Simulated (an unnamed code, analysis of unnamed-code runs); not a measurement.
# monolayer PPdS with V_P, part 3 of 3

Question: what does V_P cost in monolayer PPdS, which spin state does it take, and where do its states lie against the vacuum level? Model: a cell of 48 host atoms with 1 P taken out, with vacuum above and below.

unnamed code; plane-wave PAW DFT, PBE; supercells relaxed in a periodic cell with vacuum, the primitive cell and the final single points with the Coulomb interaction cut along the normal.

So far. Step 4 (Band edges against the vacuum level): The band edges were searched for over the zone, on the density of this mesh. The valence top lies 5.81 eV and the conduction bottom 4.58 eV below the vacuum level: a gap of 1.23 eV. Step 5 (Relaxing the neutral defect): With the common shift of the atoms taken out, the largest displacement is 1.90 Å, and the sheet with its defect is 0.02 Å thicker than the perfect one.

## (6) Energies and states on the vacuum scale

Level of this step: plane-wave PAW DFT, PBE, Coulomb cut-off along the normal; single point of a defect in a monolayer on the structure relaxed with PBE (unnamed code).

Single points with the cut-off give energies without the images along the normal, and levels against the vacuum; the images in the plane remain.

The cell differs from the one that the last finished run ended in (c 18.000 → 35.000 Å).

Contents of q0_M1.point.pbe/input.yaml:

```yaml
crystal:
  lattice:
    - [11.45359232, 0.0, 0.0]
    - [0.0, 11.38790458, 0.0]
    - [0.0, 0.0, 35.0]
  atoms:
    - { symbol: P, position: [-0.00128466, 0.00105788, 0.46778751] }
    - { symbol: P, position: [0.24683693, 0.37200852, 0.46789368] }
[... 3 atom lines left out ...]
    - { symbol: Pd, position: [0.43700152, 0.31492176, 0.45661144] }
[... 8 atom lines left out ...]
    - { symbol: P, position: [0.46767134, 0.49929574, 0.52883037] }
[... 6 atom lines left out ...]
    - { symbol: S, position: [0.48896358, 0.51810335, 0.46698121] }
[... 3 atom lines left out ...]
    - { symbol: P, position: [0.74860107, 0.37079067, 0.4676926] }
[... 13 atom lines left out ...]
    - { symbol: Pd, position: [0.68945577, 0.56101862, 0.45643698] }
[... 6 atom lines left out ...]
    - { symbol: S, position: [0.5842227, 0.61594024, 0.55711711] }
  periodic: [true, true, false]
basis:
  ecutwfc: 420
  xc_grid: 2
hamiltonian:
  xc: pbe
kpoints:
  mp_grid: { grid: [2, 2, 1] }
magnetization:
  spin_polarized: true
  initial_magnetization: 1
  spin_locking: { lock_magnetization: hard }
scf:
  occupations: { method: fixed }
  max_iter: 80
output:
  forces: true
  eigenvalues: true
  eigenstates: { localisation: true }
  populations: true
  band_densities: [{ bands: [v1, v1] }, { bands: [c1, c1] }]
  dos: { e_range: [-4, 4], de: 0.05, method: smearing }
  write_density: true
  write_potential: true
  volumetric_format: npy
checkpoint:
  write: "../q0_M1.point.pbe.run"
  compress: false
  write_wavefunctions: false
  write_every: 100000
```

Launch:

```bash
> dft run input.yaml --threads 4 --pin off --max-ram 15073MiB --backend cpu --events-out ev --progress --plain --runs-dir out
```

Numbers of over 12 decimals in the logs are rounded to 6 here.

Log:

```text
[...]
Crystal: 47 atoms, lattice volume = 4565.135 Å³
Basis set: ecut = 420 eV, 89157 PW (Γ), exchange–correlation on 160×160×480 points (8 copies of the dense FFT grid, shifted against one another)
Bands: 277, of which v1, the nominal top of the filled ones, is band 230 counted from 1 (229 counted from 0)
Symmetry: 1 space group operations
[...]
k-points: 4
[...]
Starting moments: Σ|m| = 1 μB on 47 of 47 sites
[...]
SCF iter   1: F=—  HF=-137404.652735 eV  |F-HF|=—  |Δ(HF+E_count)|=         —  Δρ=3.57e-2 (↑3.54e-2 ↓3.57e-2)  dr2=3.34e2  dr2_m=3.20e-2  M=1.000 μB ∫|m|=1.008 μB  β_m=0.30  ethr=3.10e-3  ⟨swp⟩=8.5  Hψ=10554  notcnv=0  defer=347
[...]
SCF iter  18: F=-137353.178238 eV  HF=-137353.178238 eV  |F-HF|=6.40e-10  |Δ(HF+E_count)|=   3.38e-9  Δρ=1.07e-7 (↑1.05e-7 ↓1.07e-7)  dr2=1.85e-9  dr2_m=9.81e-11  M=1.000 μB ∫|m|=1.069 μB  ethr=1.58e-12  ⟨swp⟩=9.8  Hψ=13957  notcnv=0
SCF 1 converged in 18 iterations: F = -137353.178238 eV  dr2 = 1.85e-9
[...]
WARN: The output density's exchange-correlation potential varies sharply where the density is thin. Do not read a vacuum level from v_tot or v_xc, or from such a field of the output density. [...]
SCF converged after 18 iterations
[...]
Magnetization: 1.0000 μB (230.0000 up, 229.0000 down)
Absolute magnetization: 1.0634 μB (∫|ρ↑−ρ↓|, with the PAW one-centre terms)
[...]
Per-site moments (μB) at R_I (Å): [(0.00456034, 0.879321), (0.013540, 0.879349), (0.000778326, 0.878984), [... 44 left out ...]
Free energy (F): -137353.178238 eV
[...]
Internal energy: -137353.178238 eV  (E = F + TS)
E sigma→0 (E₀):  -137353.178238 eV
Fermi energy:    -4.995664 (↑ -4.988330, ↓ -5.697015) eV
[...]
--- Forces (eV/Å), atoms counted from 1 ---
  atom   1  P     -0.00753766    -0.00408109    -0.00230926
  atom   2  P     -0.00648854     0.01359098    -0.01199830
  [... 3 atoms left out ...]
  atom   6  Pd    -0.00841762    -0.00262956    -0.00646899
  [... 8 atoms left out ...]
  atom  15  P      0.01966315     0.00363811    -0.00529631
  [... 6 atoms left out ...]
  atom  22  S     -0.00377238    -0.00496177     0.01266201
  [... 3 atoms left out ...]
  atom  26  P      0.00578988    -0.00614795     0.00471647
  [... 5 atoms left out ...]
  atom  32  Pd    -0.00268894     0.00536102    -0.00082762
  atom  33  S     -0.00508508    -0.00609318    -0.00770290
  [... 6 atoms left out ...]
  atom  40  Pd     0.00197883     0.00741613     0.00925480
  [... 3 atoms left out ...]
  atom  44  S      0.00905229    -0.00151591    -0.00210874
  [... 2 atoms left out ...]
  atom  47  S     -0.00705278    -0.00093110     0.00513200
  max |Σ_I F_I| component: 1.38e-5 eV/Å
--- Band table (eV; the first three rows and the last of 8) ---
[...]
[... further k-points left out ...]
  ° read free of the cell's end (the report's vacuum.weakly_bound_levels)
--- Löwdin populations: 47 sites ---
  site symbol       q [e]    m [muB]
     0      P      5.0670     0.0141
     1      P      5.0808     0.0578
  [... 3 atoms left out ...]
     5     Pd     17.1590     0.0447
  [... 8 atoms left out ...]
    14      P      4.9636     0.0039
  [... 6 atoms left out ...]
    21      S      6.4095     0.0162
  [... 3 atoms left out ...]
    25      P      5.0660     0.0216
  [... 5 atoms left out ...]
    31     Pd     17.1702     0.0026
    32      S      6.4445     0.0215
  [... 6 atoms left out ...]
    39     Pd     17.1552     0.0247
  [... 3 atoms left out ...]
    43      S      6.4671     0.0262
  [... 2 atoms left out ...]
    46      S      6.4255     0.0079
  spilling = 0.012081 (of n_electrons = 459.000000)
--- Band densities, each state counted as filled ---
  window                                       electrons  max residual (eV)  cut levels
  bands: [v1, v1]                    1.000000 + 1.000000             3.7e-4           0
  bands: [c1, c1]                    1.000000 + 1.000000             3.4e-4           0
```

The job ended after 12 min (4 threads of Arm Neoverse V1, shared host; peak memory 11 GiB; 48 min of CPU time).

With the cut-off the largest force on the relaxed structure is 0.021 eV/Å, so the structure stays at rest.

States next to the filling edge at the first k-point, on the run's own zero (eigenstates.tsv). The participation number counts the atoms that a state is spread over, of 47; bands count from 0.

| spin | band | energy (eV) | occupation | participation | largest share on | share |
| --- | --- | --- | --- | --- | --- | --- |
| down | 223 | -6.040 | 1.00 | 22.4 | Pd40 | 0.08 |
| down | 224 | -5.986 | 1.00 | 28.0 | Pd6 | 0.09 |
| down | 225 | -5.966 | 1.00 | 13.9 | Pd18 | 0.18 |
| down | 226 | -5.923 | 1.00 | 34.0 | S44 | 0.06 |
| down | 227 | -5.913 | 1.00 | 30.3 | Pd40 | 0.08 |
| down | 228 | -5.697 | 1.00 | 28.7 | Pd17 | 0.08 |
| down | 229 | -4.853 | 0.00 | 18.4 | Pd17 | 0.14 |
| down | 230 | -4.602 | 0.00 | 29.2 | Pd18 | 0.08 |
| down | 231 | -4.466 | 0.00 | 32.3 | Pd6 | 0.07 |
| down | 232 | -4.262 | 0.00 | 31.6 | Pd17 | 0.07 |
| down | 233 | -4.186 | 0.00 | 33.5 | Pd20 | 0.08 |
| up | 224 | -5.999 | 1.00 | 29.0 | Pd6 | 0.08 |
| up | 225 | -5.985 | 1.00 | 14.0 | Pd18 | 0.17 |
| up | 226 | -5.936 | 1.00 | 34.0 | S44 | 0.05 |
| up | 227 | -5.926 | 1.00 | 30.8 | Pd42 | 0.08 |
| up | 228 | -5.713 | 1.00 | 29.6 | Pd17 | 0.08 |
| up | 229 | -4.988 | 1.00 | 17.6 | Pd17 | 0.15 |
| up | 230 | -4.676 | 0.00 | 23.3 | Pd18 | 0.11 |
| up | 231 | -4.491 | 0.00 | 32.4 | Pd6 | 0.07 |
| up | 232 | -4.314 | 0.00 | 33.4 | Pd7 | 0.06 |
| up | 233 | -4.206 | 0.00 | 32.9 | Pd20 | 0.08 |
| up | 234 | -4.145 | 0.00 | 28.6 | Pd29 | 0.10 |

Valence electrons by atom (Löwdin), nearest atoms first, with the excess over far atoms of the same element, which can also hold differences between inequivalent host sites (the log counts sites from 0):

| atom | distance from the centre (Å) | electrons | excess |
| --- | --- | --- | --- |
| S22 | 0.25 | 6.410 | -0.024 |
| P15 | 2.15 | 4.964 | -0.086 |
| Pd6 | 2.26 | 17.159 | -0.010 |
| Pd40 | 2.31 | 17.155 | -0.014 |
| P26 | 3.20 | 5.066 | 0.017 |
| P2 | 3.25 | 5.081 | 0.031 |
| S33 | 3.31 | 6.445 | 0.011 |
| Pd32 | 3.37 | 17.170 | 0.001 |

The largest moments in the atoms' spheres: Pd17 0.10, Pd18 0.07, Pd6 0.05, P13 0.03, Pd40 0.03, P25 0.03 μB.

Spin density in the cb plane at fractional x = 0.500, through the centre, with atoms of P and S and Pd within 0.45 Å of it.

Ten even steps from '0' (-0.11 × 1e-2 e/Å³) to '9' (4.28 × 1e-2 e/Å³), each cell a mean:
```
00000000000000000001454210000000000000000000
00000000000000000000133210000000000000000000
00000000000000000000000000000000000000000000
00000000000000000000110000000000000000000000
00000000000000000000394000000000000000000000
00000000000000000000011000000000000000000000
00000000000000000001111000000000000000000000
00000000000000000000111000000000000000000000
00000000000000000000000000000000000000000000
00000000000000000000000000000000000000000000
00000000000000000000220000000000000000000000
00000000000000000001341000000000000000000000
00000000000000000000120000000000000000000000
00000000000000000000000000000000000000000000
00000000000000000000010000000000000000000000
00000000000000000000000000000000000000000000
00000000000000000000252000000000000000000000
00000000000000000000121000000000000000000000
00000000000000000000000000000000000000000000
00000000000000000000000000000000000000000000
00000000000000000000000000000000000000000000
00000000000000000000001110000000000000000000
00000000000000000000001110000000000000000000
00000000000000000001210000000000000000000000
```
Columns run along c (16.0 Å, from fractional 0.24 to 0.70 of the cell), rows up along b (11.4 Å). Atoms in or near the plane, at fractional coordinates: P at (0.53, 0.00), P at (0.53, 0.50), S at (0.47, 0.52), P at (0.47, 0.00), Pd at (0.54, 0.31), Pd at (0.54, 0.81).

Electrostatic potential energy in the cb plane at fractional x = 0.500, through the centre, with atoms of P and S and Pd within 0.45 Å of it. With pseudopotentials it is smooth inside the atoms' cores, unlike the true potential.

Ten even steps from '0' (-45 eV) to '9' (0 eV), each cell a mean:
```
99999999999999999998610037720047999999999999
99999999999999999999864578875678999999999999
99999999999999999999877889986557999999999999
99999999999999999998533689971002799999999999
99999999999999999997412689860001699999999999
99999999999999999998756899973114899999999999
99999999999999999999888999998778999999999999
99999999999999999999999999999988999999999999
99999999999999999999999999999877899999999999
99999999999999999999875689888777899999999999
99999999999999999998610047742368899999999999
99999999999999999998402026500037999999999999
99999999999999999999721157610058999999999999
99999999999999999999887788865678999999999999
99999999999999999999877899986557999999999999
99999999999999999998534789961003799999999999
99999999999999999997413689850001699999999999
99999999999999999998756899973114899999999999
99999999999999999999888999998778999999999999
99999999999999999999999999999988899999999999
99999999999999999999999999999887899999999999
99999999999999999999877789987777899999999999
99999999999999999998620147752357899999999999
99999999999999999998400016610027999999999999
```
Columns run along c (16.0 Å, from fractional 0.24 to 0.70 of the cell; values clipped at the 3rd and 97th percentile), rows up along b (11.4 Å). Atoms in or near the plane, at fractional coordinates: P at (0.53, 0.00), P at (0.53, 0.50), S at (0.47, 0.52), P at (0.47, 0.00), Pd at (0.54, 0.31), Pd at (0.54, 0.81).

Valence density in the cb plane at fractional x = 0.500, through the centre, with atoms of P and S and Pd within 0.45 Å of it. It is the smooth field of the valence electrons, not physical close to the nuclei.

Ten steps, logarithmic in the rise over the least value, from '0' (0 e/Å³) to '9' (10 e/Å³), each cell a mean:
```
00000000000000000002343343344443100000000000
00000000000000000001344432234432100000000000
00000000000000000012344321234554210000000000
00000000000000000013566421247997310000000000
00000000000000000013566421258998410000000000
00000000000000000012444321136886310000000000
00000000000000000011222110113333210000000000
00000000000000000000111100011222210000000000
00000000000000000000112110012233321000000000
00000000000000000001234332223343321000000000
00000000000000000002454543334443210000000000
00000000000000000012453454443443100000000000
00000000000000000002355543444432100000000000
00000000000000000001234322234432100000000000
00000000000000000012333221234554210000000000
00000000000000000013565421247987310000000000
00000000000000000123566421258998410000000000
00000000000000000113444311136886310000000000
00000000000000000012222110113443210000000000
00000000000000000011111100011222211000000000
00000000000000000011111110011233321000000000
00000000000000000011233221123343321000000000
00000000000000000012343333334443210000000000
00000000000000000012331244443343210000000000
```
Columns run along c (16.0 Å, from fractional 0.24 to 0.70 of the cell), rows up along b (11.4 Å). Atoms in or near the plane, at fractional coordinates: P at (0.53, 0.00), P at (0.53, 0.50), S at (0.47, 0.52), P at (0.47, 0.00), Pd at (0.54, 0.31), Pd at (0.54, 0.81).

Formation energy from total energies, with P (black phosphorus) as references:

| total moment (μB) | formation energy (eV) |
| --- | --- |
| 1 | 2.27 |

## (7) Results

```json
{
  "valence top of the perfect sheet below vacuum": "5.81 eV",
  "gap of the perfect sheet (PBE)": "1.23 eV",
  "largest displacement, common shift taken out": "1.90 Å",
  "atoms nearest to the centre": "S 0.25, P 2.15, Pd 2.26, Pd 2.31, P 3.20, P 3.25, S 3.31 Å",
  "formation energy, elements as references (PBE)": "2.27 eV",
  "moment of the lowest state among those obtained": "1 μB"
}
```

In words: Under PBE the neutral defect costs 2.27 eV against the perfect sheet and the elements' reference phases, with the moment held at 1 μB, the only one obtained. What this leaves open: the images lie 11.4 Å apart in the plane; semilocal functionals make the gap too small and spread bound carriers; Kohn–Sham levels are not transition levels, and excitons, strong in sheets, are left out; a free-standing sheet, no substrate.

[Logs are printed without paths, hosts, clocks, repeated set-up lines and the standing remarks that a program may print on its own settings, such as how far it seeks lower states.]

[Hosts, paths, dates, database ids (printed as entryN), source tags and the programs' standing remarks are cut or masked in the printed files.]

[Maps of the electrostatic potential energy from the unnamed code leave out the sawtooth potential of an applied field or a dipole correction, so their vacuum need not be flat.]
